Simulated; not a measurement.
# MgB2C2 (Pnnm): V_C-H, q = +3, part 2 of 2

Wanted: the geometry of V_C-H at charge +3 in MgB2C2 (Pnnm), and the states that it brings. We take a cell of 80 host atoms with 1 C taken out and 1 H put in.

Plane-wave PAW DFT, PBEsol; relaxation and single points of a defect supercell at fixed charge in a uniform background.

So far. Step 2 (Geometry, PBEsol): Neighbours of the added atoms: H80: B52 1.35, B45 2.09, B71 2.23 Å.

### Step 3. Single point

Level of this step: plane-wave PAW DFT, PBEsol; single point of a charged defect supercell on the structure relaxed with PBEsol.

This run also reports how far each state near the gap is spread.

Contents of qp3.point/input.yaml:

```yaml
crystal:
  checkpoint: "../qp3.relax.run"
  host: checkpoint
total_charge: 3
basis:
  ecutwfc: 420
  xc_grid: 2
hamiltonian:
  xc: pbesol
kpoints:
  mp_grid: { grid: [1, 1, 1] }
scf:
  occupations: { method: fixed }
  max_iter: 80
output:
  forces: true
  eigenvalues: true
  charged_corrections:
    epsilon: [10.49, 6.47, 9.37]
    static_epsilon: [15.98, 10.31, 13.23]
    defect_position: [0.497092, 0.282568, 0.625]
  eigenstates: { localisation: true }
  populations: true
checkpoint:
  read: "../qp3.relax.run"
  write: "../qp3.point.run"
  compress: false
  write_wavefunctions: false
  write_every: 100000
```

Launch:

```bash
> dft run input.yaml --threads 4 --pin off --max-ram 6594MiB --backend cpu --events-out ev --progress --plain --runs-dir out
```

Numbers of over 12 decimals in the logs are rounded to 6 here.

The log of the run:

```text
[...]
crystal.checkpoint: the structure is that of <dir>, a `relax` run, at its step 11: its result, under pbesol at a charge of 3 e; 80 atoms read, 0 with a starting moment; crystal.structure_sha256 for this input is
[...]
Crystal: 80 atoms, lattice volume = 732.606 Å³
Basis set: ecut = 420 eV, 14317 PW (Γ), exchange–correlation on 120×120×150 points (8 copies of the dense FFT grid, shifted against one another)
Bands: 269, of which v1, the nominal top of the filled ones, is band 189 counted from 1 (188 counted from 0)
Symmetry: 1 space group operations
[...]
k-points: 1
[...]
SCF iter   1: F=—  HF=-43175.911669 eV  |F-HF|=—  |Δ(HF+E_count)|=         —  Δρ=1.59e-6  dr2=2.39e-8  ethr=2.00e-11  ⟨swp⟩=3.0  Hψ=635  notcnv=0
[...]
SCF iter   2: F=-43175.911669 eV  HF=-43175.911669 eV  |F-HF|=2.06e-9  |Δ(HF+E_count)|=   1.86e-9  Δρ=9.40e-7  dr2=7.20e-9  ethr=6.31e-12  ⟨swp⟩=3.0  Hψ=508  notcnv=0
SCF 1 converged in 2 iterations: F = -43175.911669 eV  dr2 = 7.20e-9
[...]
SCF converged after 2 iterations
Free energy (F): -43175.911669 eV
[...]
Internal energy: -43175.911669 eV  (E = F + TS)
E sigma→0 (E₀):  -43175.911669 eV
Fermi energy:    7.731866 eV
[...]
--- Forces (eV/Å), atoms counted from 1 ---
  atom   1  Mg    -0.00090051     0.00161563     0.00003708
  atom   2  Mg     0.00093190     0.00252950     0.00018508
  [... 39 atoms left out ...]
  atom  42  Mg     0.00233368     0.00129562     0.00026793
  [... 1 atom left out ...]
  atom  44  Mg     0.00022588     0.00086436    -0.00155457
  atom  45  B     -0.00174293    -0.00013936    -0.00050425
  [... 6 atoms left out ...]
  atom  52  B     -0.00579292     0.00979989     0.00044969
  [... 3 atoms left out ...]
  atom  56  C      0.00091233     0.00105649     0.00396821
  atom  57  C      0.00378855     0.00011981    -0.00370310
  [... 5 atoms left out ...]
  atom  63  Mg     0.00197212    -0.00227353    -0.00050155
  [... 7 atoms left out ...]
  atom  71  B     -0.00298427    -0.00080055    -0.00347039
  [... 4 atoms left out ...]
  atom  76  C     -0.00179649    -0.00068894    -0.00281098
  [... 3 atoms left out ...]
  atom  80  H     -0.00196042    -0.00213420     0.00182474
  max |Σ_I F_I| component: 4.95e-5 eV/Å
[...]
F Makov-Payne    = n/a  (the rows are of the electrons' constant alone; dft place-levels tells what screens the charge)
[...]
--- Band table (eV) ---
[...]
--- Löwdin populations: 80 sites ---
  site symbol       q [e]
     0     Mg      8.3076
     1     Mg      8.3108
  [... 39 atoms left out ...]
    41     Mg      8.3318
  [... 1 atom left out ...]
    43     Mg      8.3157
    44      B      3.0830
  [... 6 atoms left out ...]
    51      B      3.1950
  [... 3 atoms left out ...]
    55      C      4.5597
    56      C      4.5742
  [... 5 atoms left out ...]
    62     Mg      8.3239
  [... 7 atoms left out ...]
    70      B      2.9866
  [... 4 atoms left out ...]
    75      C      4.5605
  [... 3 atoms left out ...]
    79      H      1.0271
  spilling = 0.004906 (of n_electrons = 378.000000)
```

It took 2.7 s on 4 threads of Intel Xeon Platinum 8375C at 2.90GHz (Ice Lake), shared host; peak memory 0.93 GiB.

From eigenstates.tsv, first k-point; energies on the run's zero. The participation number counts the atoms that a state is spread over, of 80; bands count from 0.

```
spin  band  energy (eV)  occupation  participation  largest share on  share
both   183        6.956        2.00           41.0               C36   0.07
both   184        7.031        2.00           29.0               C40   0.09
both   185        7.080        2.00           26.5               C16   0.11
both   186        7.094        2.00           35.3               C18   0.06
both   187        7.660        2.00           53.3               C13   0.04
both   188        7.732        2.00           30.9               C13   0.04
both   189        8.856        0.00           30.0               B45   0.09
both   190        9.144        0.00           30.8               B52   0.10
both   191        9.178        0.00           35.6               B71   0.08
both   192        9.512        0.00           36.0               B45   0.10
both   193        9.622        0.00           45.7               B32   0.05
```

Under PBEsol at the zone centre alone, the highest filled state is spread over 31 of 80 atoms, and the lowest empty one, 1.12 eV above it, is spread over 30 of 80 atoms.

Valence electrons by atom (Löwdin), nearest atoms first, with the excess over far atoms of the same element, which can also hold differences between inequivalent host sites (the log counts sites from 0):

```
atom  distance from the centre (Å)  electrons  excess
 H80                          0.41      1.027       -
 B52                          1.75      3.195   0.086
 B45                          1.85      3.083  -0.026
 B71                          2.00      2.987  -0.122
Mg44                          2.37      8.316   0.005
Mg63                          2.38      8.324   0.013
Mg42                          2.49      8.332   0.021
 C76                          2.70      4.560  -0.049
```

From the caveats of place-levels on the PBEsol run of this state at the zone centre alone, each cut to its opening words:

- charge +3: how wide its charge is, is not read beside other atoms or cores, and a band state would take no correction
- charge +3: its only k-point is the zone centre, where a defect's energies can be off by tenths of an eV or more
- charge +3: the far atoms show a dipole or second moment of the defect's charge, for which the correction takes or leaves out 0.079 eV: further moments aren't read, and [...]
- charge +3: its displacements don't fall off away from the defect: farther atoms stand 0.033 Å off the host's places

### Step 4. Summary of results

| Item | Value |
| --- | --- |
| charge | +3 |
| total moment | none, the run has no spin polarisation |
| energy gained in the first finished relaxation of this state as set up | 8.26 eV, from the start as set up |
| largest displacement from the places given at the start | 0.41 Å |
| atoms nearest to the centre | H 0.41, B 1.75, B 1.85, B 2.00, Mg 2.37, Mg 2.38 Å |
| highest filled state at the first k-point | spread over 31 of 80 atoms |
| lowest empty state at the first k-point | 1.12 eV above it, spread over 30 of 80 atoms |

In words: At charge +3 the cell relaxes by 8.26 eV from its start (a figure that depends in part on that start) in its first finished relaxation; after the last one (PBEsol) atoms stand up to 0.41 Å from the places given at the start; at the first k-point the highest filled state is spread over 31 of 80 atoms and the lowest empty one lies 1.12 eV above it. place-levels (PBEsol) holds charge +3 at 0 μB (lowest) and 2 μB (0.24 eV over the lowest), and puts (+4/+3) at -0.07 eV (with band filling) (no change of the lowest state) and (+3/+2) at -0.15 eV (no change of the lowest state) above the valence top, with a gap of 1.29 eV. The energy fell by 8.259 eV from the randomly displaced start; against the sites as typed, B71 ends farthest off, by 0.41 Å, once the mean shift is taken out. Limits: sampling at the zone centre alone can move energies of charged and open-shell states by tenths of an eV or more in cells of this size; the images are only 8.5 Å apart; PBEsol makes the gap too small and tends to spread out bound carriers.

[Logs are printed without paths, hosts, clocks, repeated set-up lines and the standing remarks that a program may print on its own settings, such as how far it seeks lower states.]

[Hosts, paths, dates, database ids (printed as entryN), source tags and the programs' standing remarks are cut or masked in the printed files.]

[A defect's name tells the site on which it was built; relaxed atoms can leave that site.]

[For some hosts the program warned that the k-mesh of the response run may be too coarse for force constants and the static dielectric constant; such warnings are not shown here.]
